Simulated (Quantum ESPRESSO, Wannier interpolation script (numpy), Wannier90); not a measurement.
# FePt: intrinsic Hall effects, part 2 of 2

Wanted: a Wannier model of FePt with spin–orbit coupling, checked against the run, and its Hall response.

Quantum ESPRESSO and Wannier90; PBE, plane waves, spinors with spin–orbit coupling; Wannier interpolation.

So far. Step 9 (Sums over the zone): On the meshes from coarse to fine the spin Hall component z:xy at 300 K reads 352, 348 and 343 (hbar/e) S/cm. The last step changes it by about 1 %, so at the Fermi energy the sum has settled for this model.

## Step 9: Sums over the zone (continued)

Sign(Ω) log10(1 + |Ω|/Å²), Ω along z of the filled states over k along [1.0, 0.0, 0.0] and k along [0.0, 0.0, 1.0].

Ten even steps from '0' (-1.39) to '9' (1.29), each cell a mean:
```
766555555555443344555555555667
987776555555443344555555677789
987666665444433334444566666789
876666666664433334466666666678
776655555666433334666555556677
666555555555534435555555555666
665555544444310013444445555566
655555444444421124444444555556
555554444444431134444444455555
655544444444432234444444445556
655444444444432234444444444556
655444444444432234444444444556
655544444444432234444444445556
555554444444431134444444455555
655555444444421124444444555556
665555544444310013444445555566
666555555555534435555555555666
776655555666433334666555556677
876666666664433334466666666678
987666665444433334444566666789
987776555555443344555555677789
766555555555443344555555555667
```
Columns: k along [1.0, 0.0, 0.0] from -0.5 to 0.5; rows upwards: k along [0.0, 0.0, 1.0] from -0.5 to 0.5.

Touching points found near the Fermi energy:

```csv
k1,k2,k3,lower band of the model,E - EF (eV),Chern number (0: line or unresolved)
-0.2568,-0.2568,-0.1262,18,0.168,0
0.2568,0.2568,0.1262,18,0.168,0
0.2568,0.2568,-0.1262,18,0.168,0
-0.2568,0.2568,0.1262,18,0.168,0
0.2568,-0.2568,0.1262,18,0.168,0
-0.2568,0.2568,-0.1262,18,0.168,0
0.2568,-0.2568,-0.1262,18,0.168,0
-0.2568,-0.2568,0.1262,18,0.168,0
0,0,-0.2042,19,0.077,1
```

## Step 10: Spin Hall conductivity by postw90

postw90 gives one component by its own formula, as a check of size and sign.

w.win

```
(the same file with)
berry = true
berry_task = shc
shc_method = qiao
berry_kmesh = 20 20 16
shc_alpha = 3
shc_beta = 1
shc_gamma = 2
kubo_adpt_smr = false
kubo_smr_fixed_en_width = 0.1
fermi_energy_min = 19.6895
fermi_energy_max = 21.6895
fermi_energy_step = 0.1
```

Run with:

```bash
> OMP_NUM_THREADS=1 mpirun -n 4 postw90.x w > shc.out
```

Hardware: 4 MPI ranks of Intel Xeon Platinum 8488C (Sapphire Rapids), shared host.

The component asked for, y:zx, has its spin off the axis of the moments.

T = 0 K, mesh [20, 20, 16]. Table of spin Hall conductivity, y:zx by shift of the Fermi energy, zero at the Fermi energy typed for the model:

```
shift of the Fermi energy (eV)  spin Hall conductivity, y:zx ((hbar/e) S/cm)
                        -1.000                                          1068
                        -0.900                                           478
                        -0.800                                           323
                        -0.700                                           324
                        -0.600                                           335
                        -0.500                                           276
                        -0.400                                           361
                        -0.300                                           218
                        -0.200                                           129
                        -0.100                                           196
                         0.000                                           192
                         0.100                                           198
                         0.200                                           254
                         0.300                                           204
                         0.400                                           373
                         0.500                                           413
                         0.600                                           412
                         0.700                                           757
                         0.800                                           724
                         0.900                                           826
                         1.000                                           800
```

The scan is centred on the Fermi energy typed for the model. At zero temperature and on this coarse mesh it is a rough check: at zero shift it gives 192, and the dense sum at 300 K gave 288 for this component, at a Fermi energy moved by +65 meV. The two also damp close pairs of states differently (0.1 and 0.02 eV), which matters where spin–orbit splittings are that small.

## Step 11: A check by hand

The volume an atom is 13.80 Å³, and its cube root, d = 2.40 Å, serves as a length scale. One conductance quantum over that length gives (e²/h)/d = 3.874×10⁻⁵ S / 2.40×10⁻⁸ cm = 1614 S/cm. The computed -825 S/cm is -0.51 of that. For a sample with a resistivity of 50 μΩ cm (σ = 2×10⁴ S/cm, a value assumed for the example) the Hall angle would be -825/20000 = -4.1 %.

## Step 12: Summary of results

```
state                                                     : ferromagnetic
anomalous Hall conductivity at 300 K (yz, zx, xy)         : 0, 0, -825 S/cm
anomalous Nernst conductivity at 300 K                    : 0, 0, -0.55 A/(m K), in doubt
spin Hall conductivity z:xy (spin:current,field) at 300 K : 343 (hbar/e) S/cm
Wannier functions                                         : 36, miss along the path 18 meV r.m.s. near the Fermi energy
```

At 300 K the intrinsic Hall conductivity along the spin axis is -825 S/cm. The spin Hall conductivity z:xy is 343 (hbar/e) S/cm. Within ±1.0 eV this spin Hall component is largest in size, about 906, with the Fermi energy shifted by -0.55 eV; away from zero shift the mesh wasn't checked. In doubt: the Nernst value (not converged in the mesh; not checked against a second model). A shift of the Fermi energy by ±0.1 eV moves the largest component between -923 and -760 S/cm. The curvature is concentrated in small spots (up to 385 Å² on the map), which is why the sums need dense meshes. The search found 1 touching points with a Chern number within 0.2 eV of the Fermi energy; their charges sum to +1, so the list is not whole. In the results only the spin Hall component with the spin along the moments is given; where spin–orbit splittings are small, it also hangs on the damping of close pairs (0.02 eV here). Only the intrinsic part is computed; wherever there are carriers, scattering adds side-jump and skew parts of either sign. The typed magnetic state was kept.

Computed beside measured (sizes):

```csv
run,computed (S/cm),measured,ratio
PBE,825,1267,0.65
```

Verdict: The last run gives 0.65 of the measured value, the right size but not more. The cited paper computes 818 S/cm itself, close to the value here, so the miss is not peculiar to this run. The measured part still holds the side jump, and samples differ; the intrinsic part is sensitive to where the functional puts states near the Fermi energy.

[Logs and program files are shortened in this print: banners, set-up blocks, solver, clock and traceback lines can be left out without a mark of their own.]

[Logs are printed without paths, hosts, clocks, repeated set-up lines and the standing remarks that a program may print on its own settings, such as how far it seeks lower states.]

[Hosts, paths, dates, database ids (printed as entryN), source tags and the programs' standing remarks are cut or masked in the printed files.]

[Where a cell is said to come from a database of computed structures, the database is the Materials Project.]

[Lattice constants of own cells that a recipe calls measured were typed without a cited source.]

[This study's Quantum ESPRESSO runs used version 7.5.]
